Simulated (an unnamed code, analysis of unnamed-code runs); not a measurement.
# V_S under the (111) surface of K2S: energy against depth, part 2 of 2

Question: does neutral V_S prefer the (111) surface of K2S or the inside, and by how much? The same defect is put at one site in each of several layers from the top towards the middle of one slab. Model: a cell of 36 host atoms with 1 S taken out.

unnamed code; plane-wave PAW DFT, PBE; a slab with vacuum, neutral defects.

So far. Step 2 (The clean slab): On a dense mesh the slab's energy differs by 15 meV an atom, so the supercells take one more k-point along each vector. Step 3 (Does the supercell reconstruct?): Atoms end at most 0.03 Å from the small cell's positions, so the small cell's structure is at least a local minimum.

### Step 4. The defect, layer by layer

Level of this step: plane-wave PAW DFT, PBE, periodic cell with vacuum; relaxation of a neutral defect in a slab (unnamed code).

Each layer's defect is relaxed from random displacements, at more than one total moment, because the electrons or holes left behind may pair or not. Layer 1 is shown in full.

Contents of layer1_M0.relax/input.yaml:

```yaml
crystal:
  lattice:
    - [10.484808, 0.0, 0.0]
    - [5.242404, 9.08011, 0.0]
    - [0.0, 0.0, 24.0]
  atoms:
    - { symbol: K, position: [0.16803639, 0.16498921, 0.36521719] }
    - { symbol: K, position: [0.00148415, -0.00184051, 0.54554434] }
    - { symbol: K, position: [0.33448601, 0.33182102, 0.72521744] }
    - { symbol: K, position: [0.33471271, 0.33161211, 0.45447412] }
    - { symbol: K, position: [0.16800535, 0.16522006, 0.63472305] }
    - { symbol: K, position: [0.00144429, -0.00151456, 0.27476412] }
    - { symbol: S, position: [0.00133558, -0.0015401, 0.68097966] }
    - { symbol: S, position: [0.33490349, 0.3314818, 0.31889905] }
    - { symbol: S, position: [0.16818783, 0.16495908, 0.49997088] }
    - { symbol: K, position: [0.16809797, 0.66482449, 0.36498035] }
    - { symbol: K, position: [0.00109858, 0.49834602, 0.54551453] }
    - { symbol: K, position: [0.33426454, 0.83179527, 0.72509451] }
    - { symbol: K, position: [0.33454868, 0.83167544, 0.45437536] }
    - { symbol: K, position: [0.16791714, 0.66481308, 0.63478186] }
    - { symbol: K, position: [0.0014858, 0.49819679, 0.27480494] }
    - { symbol: S, position: [0.00120365, 0.49849113, 0.68101449] }
    - { symbol: S, position: [0.3347488, 0.83166522, 0.31888362] }
    - { symbol: S, position: [0.16819453, 0.66476728, 0.49996944] }
    - { symbol: K, position: [0.66815992, 0.16475262, 0.36516412] }
    - { symbol: K, position: [0.5014003, -0.00172767, 0.54549398] }
    - { symbol: K, position: [0.83477383, 0.33162856, 0.72504573] }
    - { symbol: K, position: [0.83475294, 0.33168952, 0.45445236] }
    - { symbol: K, position: [0.66776217, 0.16524004, 0.63475977] }
    - { symbol: K, position: [0.50129873, -0.00162435, 0.27468656] }
    - { symbol: S, position: [0.50122097, -0.00143896, 0.68103998] }
    - { symbol: S, position: [0.83482301, 0.33162152, 0.3188952] }
    - { symbol: S, position: [0.66837016, 0.16477133, 0.49996539] }
    - { symbol: K, position: [0.667863, 0.66517377, 0.36508195] }
    - { symbol: K, position: [0.50138745, 0.49834055, 0.54550467] }
    - { symbol: K, position: [0.83450857, 0.83216614, 0.72502704] }
    - { symbol: K, position: [0.83499356, 0.83137027, 0.45434368] }
    - { symbol: K, position: [0.66780473, 0.66522101, 0.63488733] }
    - { symbol: K, position: [0.5017138, 0.4980532, 0.27490988] }
    - { symbol: S, position: [0.83478961, 0.83163262, 0.31880365] }
    - { symbol: S, position: [0.66806867, 0.66501369, 0.49992103] }
basis:
  ecutwfc: 420
  xc_grid: 2
hamiltonian:
  xc: pbe
kpoints:
  mp_grid: { grid: [2, 2, 1] }
scf:
  occupations: { method: fermi_dirac, width: 0.01 }
  max_iter: 80
output:
  forces: true
relax:
  f_tol: 0.03
  max_steps: 90
  random_displacement: { amplitude: 0.05, seed: 5663 }
```

Run with:

```sh
$ dft run input.yaml --threads 4 --pin off --max-ram 18841MiB --backend cpu --events-out ev --progress --plain --runs-dir out
```

Numbers of over 12 decimals in the logs are rounded to 6 here.

Output:

```text
[...]
Crystal: 35 atoms, lattice volume = 2284.877 Å³
Basis set: ecut = 420 eV, 44739 PW (Γ), exchange–correlation on 144×144×324 points (8 copies of the dense FFT grid, shifted against one another)
Bands: 176, of which v1, the nominal top of the filled ones, is band 141 counted from 1 (140 counted from 0)
Symmetry: 1 space group operations
k-points: 4
[...]
SCF iter   1: F=—  HF=-46862.495389 eV  |F-HF|=—  |Δ(HF+E_count)|=         —  Δρ=1.03e-3  dr2=2.50e-1  ethr=1.77e-3  ⟨swp⟩=8.2  Hψ=2976  notcnv=0  defer=56
[...]
SCF iter   7: F=-46862.438018 eV  HF=-46862.438018 eV  |F-HF|=3.03e-7  |Δ(HF+E_count)|=   3.09e-6  Δρ=4.86e-6  dr2=1.92e-6  ethr=7.98e-9  ⟨swp⟩=4.0  Hψ=1820  notcnv=0
SCF 1 converged in 7 iterations: F = -46862.438018 eV  dr2 = 1.92e-6
[...]
relax step   1: F+E_penalty+E_count = -46862.43801767 eV  Δ(F+E_penalty+E_count) = +0.000e0 eV  max|allowed force component| = 2.911e-1 eV/Å  Δτ_max = 0.0000 Å  (7 SCF iters, dr2 threshold 2.25e-5 eV, accepted)
[...]
relax step   2: F+E_penalty+E_count = -46862.63725190 eV  Δ(F+E_penalty+E_count) = -1.992e-1 eV  max|allowed force component| = 1.192e-1 eV/Å  Δτ_max = 0.1375 Å  (6 SCF iters, dr2 threshold 5.30e-6 eV, accepted)
[...]
relax step   3: F+E_penalty+E_count = -46862.70001508 eV  Δ(F+E_penalty+E_count) = -6.276e-2 eV  max|allowed force component| = 2.706e-2 eV/Å  Δτ_max = 0.1999 Å  (8 SCF iters, accepted)
SCF converged after 8 iterations
Free energy (F): -46862.700015 eV
[...]
Internal energy: -46862.700015 eV  (E = F + TS)
E sigma→0 (E₀):  -46862.700015 eV
Fermi energy:    1.774262 eV
[...]
--- Forces (eV/Å), atoms counted from 1 ---
  atom   1  K     -0.00139563    -0.00081242    -0.00175000
  atom   2  K      0.00483519     0.00226941     0.00020865
  atom   3  K      0.00730653     0.00346989    -0.00046719
  atom   4  K     -0.00462263    -0.00257452    -0.00529001
  atom   5  K     -0.00149614    -0.00629411    -0.01485311
  atom   6  K      0.00058559     0.00108021    -0.00060794
  atom   7  S      0.01100470     0.01081003     0.01788221
  atom   8  S     -0.00103428     0.00333452     0.00434565
  atom   9  S      0.00516713     0.00531520    -0.00764595
  atom  10  K     -0.00030270    -0.00102609     0.00215812
  atom  11  K     -0.00174772    -0.01001344    -0.00526267
  atom  12  K      0.00051660    -0.00962634    -0.00740124
  atom  13  K      0.00038610     0.00253210    -0.00389964
  atom  14  K      0.00258172     0.00054931     0.00936073
[...]
atom  31  K      0.00368512    -0.00237178    -0.00525983
  atom  32  K     -0.00090109    -0.00007034     0.01545753
  atom  33  K     -0.00427922     0.00297801    -0.00446120
  atom  34  S     -0.00466527     0.00059231     0.00182498
  atom  35  S      0.00309197     0.00786861     0.00142467
  max |Σ_I F_I| component: 1.02e-5 eV/Å
--- Relaxed structure (3 steps of the walk, 3 accepted, 0 SCFs on fresh bases) ---
  F+E_penalty+E_count = -46862.70001508 eV   max|allowed force component| = 2.706e-2 eV/Å
  atoms:
    - { symbol: K, position: [0.168789, 0.165223, 0.362989] }
    - { symbol: K, position: [0.002815, -0.000560, 0.544406] }
    - { symbol: K, position: [0.324050, 0.320672, 0.734485] }
    - { symbol: K, position: [0.334225, 0.330936, 0.452836] }
    - { symbol: K, position: [0.168276, 0.165333, 0.632464] }
    - { symbol: K, position: [0.002032, -0.001857, 0.272993] }
    - { symbol: S, position: [0.002314, -0.001558, 0.680607] }
    - { symbol: S, position: [0.335509, 0.331992, 0.317747] }
    - { symbol: S, position: [0.168576, 0.164972, 0.498085] }
    - { symbol: K, position: [0.168694, 0.665177, 0.363702] }
    - { symbol: K, position: [0.002843, 0.496898, 0.544415] }
    - { symbol: K, position: [0.324095, 0.854263, 0.734955] }
    - { symbol: K, position: [0.334021, 0.833918, 0.452719] }
    - { symbol: K, position: [0.156475, 0.671075, 0.634746] }
    - { symbol: K, position: [0.001296, 0.499265, 0.273004] }
    - { symbol: S, position: [0.001760, 0.497671, 0.680285] }
    - { symbol: S, position: [0.335678, 0.831453, 0.317732] }
    - { symbol: S, position: [0.168508, 0.665233, 0.499511] }
    - { symbol: K, position: [0.668871, 0.165615, 0.363913] }
    - { symbol: K, position: [0.499893, -0.000622, 0.544398] }
[...]
- { symbol: S, position: [0.501439, -0.001418, 0.680201] }
    - { symbol: S, position: [0.835611, 0.331698, 0.317800] }
    - { symbol: S, position: [0.668501, 0.165579, 0.499387] }
[...]
- { symbol: K, position: [0.501736, 0.498751, 0.538732] }
    - { symbol: K, position: [0.835010, 0.831631, 0.731659] }
    - { symbol: K, position: [0.834916, 0.832192, 0.453478] }
    - { symbol: K, position: [0.674317, 0.670937, 0.634402] }
    - { symbol: K, position: [0.502675, 0.498183, 0.273020] }
    - { symbol: S, position: [0.835479, 0.832020, 0.318156] }
    - { symbol: S, position: [0.668496, 0.664909, 0.499237] }
```

The job ended after 54 s (4 threads of Arm Neoverse V2, shared host; peak memory 6.7 GiB; 3.5 min of CPU time).

The steps of the relaxation:

| step | energy less that of the first step (eV) | largest force component (eV/Å) |
| --- | --- | --- |
| 1 | 0.0000 | 0.2911 |
| 2 | -0.1992 | 0.1192 |
| 3 | -0.2620 | 0.0271 |

The atoms that moved most (Å, from the sites as typed, ahead of the random displacement, the mean shift of all atoms taken out):

| atom | dx | dy | dz | length |
| --- | --- | --- | --- | --- |
| K12 | 0.004 | 0.202 | 0.240 | 0.314 |
| K21 | 0.173 | -0.102 | 0.239 | 0.312 |
| K3 | -0.175 | -0.103 | 0.226 | 0.304 |
| K30 | -0.004 | -0.007 | 0.163 | 0.163 |
| K29 | -0.001 | 0.002 | -0.159 | 0.159 |
| K23 | 0.003 | -0.111 | 0.003 | 0.111 |
| K14 | -0.094 | 0.055 | 0.003 | 0.109 |
| K32 | 0.091 | 0.050 | -0.008 | 0.104 |

The relaxed structure:

```xyz
35
Lattice="10.4848 0.0000 0.0000 5.2424 9.0801 0.0000 0.0000 0.0000 24.0000" Properties=species:S:1:pos:R:3
K     2.6359    1.5002    8.7117
K     0.0266   -0.0051   13.0658
K     5.0787    2.9117   17.6276
K     5.2392    3.0049   10.8681
K     2.6311    1.5012   15.1791
K     0.0116   -0.0169    6.5518
S     0.0161   -0.0141   16.3346
S     5.2582    3.0145    7.6259
S     2.6323    1.4980   11.9540
K     5.2558    6.0399    8.7289
K     2.6347    4.5119   13.0660
K     7.8765    7.7568   17.6389
K     7.8739    7.5721   10.8652
K     5.1587    6.0934   15.2339
K     2.6309    4.5334    6.5521
S     2.6275    4.5189   16.3268
S     7.8783    7.5497    7.6256
S     5.2542    6.0404   11.9883
K     7.8812    1.5038    8.7339
K     5.2380   -0.0056   13.0656
K    10.6706    2.9108   17.6367
K    10.5174    3.0061   10.8705
K     7.8774    1.3913   15.2331
K     5.2596   -0.0114    6.5591
S     5.2501   -0.0129   16.3248
S    10.5001    3.0119    7.6272
S     7.8771    1.5035   11.9853
K    10.4988    6.0400    8.7333
K     7.8753    4.5287   12.9296
K    13.1147    7.5513   17.5598
K    13.1166    7.5564   10.8835
K    10.5874    6.0922   15.2257
K     7.8821    4.5236    6.5525
S    13.1216    7.5548    7.6357
S    10.4948    6.0374   11.9817
```

Neighbours of the ideal centre at the end:

| atom | distance (Å) |
| --- | --- |
| K14 | 3.323 |
| K23 | 3.326 |
| K32 | 3.331 |
| K29 | 3.415 |
| K3 | 3.469 |
| K12 | 3.481 |
| K21 | 3.482 |
| S7 | 5.237 |
| S25 | 5.240 |
| S16 | 5.242 |

All relaxations:

| layer | depth (Å) | moment (μB) | outcome | structures computed | largest displacement from the input (Å) | time |
| --- | --- | --- | --- | --- | --- | --- |
| 1 | 1.06 | 0 | converged | 3 | 0.31 | 54 s |
| 1 | 1.06 | 2 | converged | 7 | 0.73 | 6 min |
| 2 | 5.41 | 0 | converged | 3 | 0.19 | 52 s |
| 2 | 5.41 | 2 | converged | 7 | 0.30 | 6.4 min |

The relaxation ends 7.5 meV an atom lower than the displaced start, with a largest force component of 0.027 eV/Å.

### Step 5. Energies and states

Single points on the relaxed structures give the energies, all at one sampling, and show where the defect's states lie.

Contents of layer1_M0.point.pbe/input.yaml:

```yaml
crystal:
  lattice:
    - [10.484808, 0.0, 0.0]
    - [5.242404, 9.08011, 0.0]
    - [0.0, 0.0, 24.0]
  atoms:
    - { symbol: K, position: [0.1687893, 0.16522306, 0.36298853] }
    - { symbol: K, position: [0.00281483, -0.00055987, 0.54440645] }
    - { symbol: K, position: [0.32404981, 0.32067179, 0.73448486] }
[... 8 atom lines left out ...]
    - { symbol: K, position: [0.32409537, 0.8542633, 0.73495455] }
[... 1 atom line left out ...]
    - { symbol: K, position: [0.15647522, 0.67107493, 0.63474645] }
[... 8 atom lines left out ...]
    - { symbol: K, position: [0.67470465, 0.15322535, 0.63471281] }
[... 5 atom lines left out ...]
    - { symbol: K, position: [0.5017357, 0.4987513, 0.53873156] }
[... 2 atom lines left out ...]
    - { symbol: K, position: [0.67431734, 0.67093653, 0.63440242] }
[... 2 atom lines left out ...]
    - { symbol: S, position: [0.66849623, 0.66490862, 0.49923727] }
basis:
  ecutwfc: 420
  xc_grid: 2
hamiltonian:
  xc: pbe
kpoints:
  mp_grid: { grid: [2, 2, 1] }
scf:
  occupations: { method: fermi_dirac, width: 0.01 }
  max_iter: 100
output:
  forces: true
  eigenvalues: true
  eigenstates: { localisation: true }
  populations: true
checkpoint:
  write: "../layer1_M0.point.pbe.run"
  compress: false
  write_wavefunctions: false
  write_every: 100000
```

Output:

```text
[...]
Crystal: 35 atoms, lattice volume = 2284.877 Å³
Basis set: ecut = 420 eV, 44739 PW (Γ), exchange–correlation on 144×144×324 points (8 copies of the dense FFT grid, shifted against one another)
Bands: 176, of which v1, the nominal top of the filled ones, is band 141 counted from 1 (140 counted from 0)
Symmetry: 1 space group operations
[...]
k-points: 4
[...]
SCF iter   1: F=—  HF=-46862.807587 eV  |F-HF|=—  |Δ(HF+E_count)|=         —  Δρ=1.20e-3  dr2=4.34e-1  ethr=1.77e-3  ⟨swp⟩=7.0  Hψ=2858  notcnv=0  defer=62
[...]
SCF iter   9: F=-46862.700015 eV  HF=-46862.700015 eV  |F-HF|=3.19e-9  |Δ(HF+E_count)|=   6.06e-8  Δρ=4.08e-7  dr2=8.19e-9  ethr=3.55e-11  ⟨swp⟩=5.0  Hψ=2276  notcnv=0
SCF 1 converged in 9 iterations: F = -46862.700015 eV  dr2 = 8.19e-9
[...]
SCF converged after 9 iterations
Free energy (F): -46862.700015 eV
[...]
Internal energy: -46862.700015 eV  (E = F + TS)
E sigma→0 (E₀):  -46862.700015 eV
Fermi energy:    1.774239 eV
[...]
--- Forces (eV/Å), atoms counted from 1 ---
  atom   1  K     -0.00139583    -0.00081159    -0.00175233
  atom   2  K      0.00483769     0.00227097     0.00020390
  atom   3  K      0.00730145     0.00346798    -0.00047380
  [... 3 atoms left out ...]
  atom   7  S      0.01102347     0.01081343     0.01791361
  [... 4 atoms left out ...]
  atom  12  K      0.00051447    -0.00961973    -0.00740881
  [... 1 atom left out ...]
  atom  14  K      0.00258259     0.00054958     0.00935738
  [... 1 atom left out ...]
  atom  16  S      0.00642515    -0.00894633     0.02497795
  [... 4 atoms left out ...]
  atom  21  K     -0.00844235     0.00435617    -0.00357177
  [... 1 atom left out ...]
  atom  23  K     -0.00065141     0.00041766     0.00645542
  [... 1 atom left out ...]
  atom  25  S     -0.01386385     0.00865078     0.02707024
  [... 3 atoms left out ...]
  atom  29  K     -0.00203709    -0.00291805    -0.01587500
  [... 2 atoms left out ...]
  atom  32  K     -0.00090279    -0.00007113     0.01545336
  [... 3 atoms left out ...]
  max |Σ_I F_I| component: 1.42e-5 eV/Å
--- Band table (eV) ---
[...]
[... further k-points left out ...]
--- Löwdin populations: 35 sites ---
  site symbol       q [e]
     0      K      8.3073
     1      K      8.3063
     2      K      8.5223
  [... 3 atoms left out ...]
     6      S      7.2781
  [... 4 atoms left out ...]
    11      K      8.5209
  [... 1 atom left out ...]
    13      K      8.3884
  [... 1 atom left out ...]
    15      S      7.2785
  [... 4 atoms left out ...]
    20      K      8.5212
  [... 1 atom left out ...]
    22      K      8.3885
  [... 1 atom left out ...]
    24      S      7.2783
  [... 3 atoms left out ...]
    28      K      8.3860
  [... 2 atoms left out ...]
    31      K      8.3880
  [... 3 atoms left out ...]
  spilling = 0.007116 (of n_electrons = 282.000000)
```

It took 42 s on 4 threads; peak memory 6.9 GiB.

In the SCF lines HF is the Harris–Foulkes energy and dr2 the Hartree energy of the density residual, in eV; the loop may stop once dr2 is under the threshold and the program's other checks hold. Hψ counts applications of the Hamiltonian.

States next to the filling edge at the first k-point, on the run's own zero (eigenstates.tsv). The participation number counts the atoms that a state is spread over, of 35; bands count from 0.

| spin | band | energy (eV) | occupation | participation | largest share on | share |
| --- | --- | --- | --- | --- | --- | --- |
| both | 135 | -0.285 | 2.00 | 4.5 | S34 | 0.32 |
| both | 136 | -0.284 | 2.00 | 4.5 | S34 | 0.31 |
| both | 137 | -0.282 | 2.00 | 8.5 | S25 | 0.17 |
| both | 138 | -0.280 | 2.00 | 6.0 | S26 | 0.33 |
| both | 139 | -0.278 | 2.00 | 5.6 | S8 | 0.31 |
| both | 140 | 1.195 | 2.00 | 9.2 | K3 | 0.16 |
| both | 141 | 1.956 | 0.00 | 9.9 | K15 | 0.15 |
| both | 142 | 2.233 | 0.00 | 9.8 | K12 | 0.16 |
| both | 143 | 2.794 | 0.00 | 23.5 | K3 | 0.08 |
| both | 144 | 3.108 | 0.00 | 15.4 | K3 | 0.14 |
| both | 145 | 3.109 | 0.00 | 15.4 | K12 | 0.16 |

Under PBE, periodic cell with vacuum at the first k-point of a 2×2×1 Γ-centred mesh, the highest filled state is spread over 9 of 35 atoms, and the lowest empty one, 0.76 eV above it, is spread over 10 of 35 atoms.

Löwdin populations of the atoms near the centre, and their excess over far atoms of the same element, which can also hold differences between inequivalent host sites (the log counts sites from 0):

| atom | distance from the centre (Å) | electrons | excess |
| --- | --- | --- | --- |
| K14 | 3.32 | 8.388 | 0.098 |
| K23 | 3.33 | 8.389 | 0.098 |
| K32 | 3.33 | 8.388 | 0.097 |
| K29 | 3.42 | 8.386 | 0.095 |
| K3 | 3.47 | 8.522 | 0.232 |
| K12 | 3.48 | 8.521 | 0.230 |
| K21 | 3.48 | 8.521 | 0.230 |
| S7 | 5.24 | 7.278 | 0.017 |

Against the clean slab and S (S12 rings, Pnnm; not the stable S8 form):

| layer | depth (Å) | total moment (μB) | formation energy (eV) | against the deepest layer (eV) |
| --- | --- | --- | --- | --- |
| 1 | 1.06 | 0 | 3.54 | -0.35 |
| 1 | 1.06 | 2 | 3.90 | 0.02 |
| 2 | 5.41 | 0 | 3.89 | 0.00 |
| 2 | 5.41 | 2 | 4.37 | 0.48 |

### Step 6. Outcome

- highest less deepest of the layers obtained (PBE): -0.35 eV
- layer of the lowest energy (PBE): 1

In words: Under PBE V_S is 0.35 eV lower in layer 1 than in layer 2, 5.4 Å down, so it segregates to the surface. At 600 K the Boltzmann factor between the best layer and the deepest is about 792 a site, entropy of vibration left out. The clean slab's gap at this sampling is 2.06 eV. Limits: neutral states alone; one site a layer, which need not be the same crystallographic site in every layer, at most four layers; one defect on one side of the slab, 10.5 Å from its images and with no dipole correction; the deepest layer of so thin a slab is not yet bulk, and the thickness was not varied; the in-plane lattice is the database's, not relaxed here; no adsorbates, no temperature.

[Logs are printed without paths, hosts, clocks, repeated set-up lines and the standing remarks that a program may print on its own settings, such as how far it seeks lower states.]

[Hosts, paths, dates, database ids (printed as entryN), source tags and the programs' standing remarks are cut or masked in the printed files.]

[Maps of the electrostatic potential energy from the unnamed code leave out the sawtooth potential of an applied field or a dipole correction, so their vacuum need not be flat.]
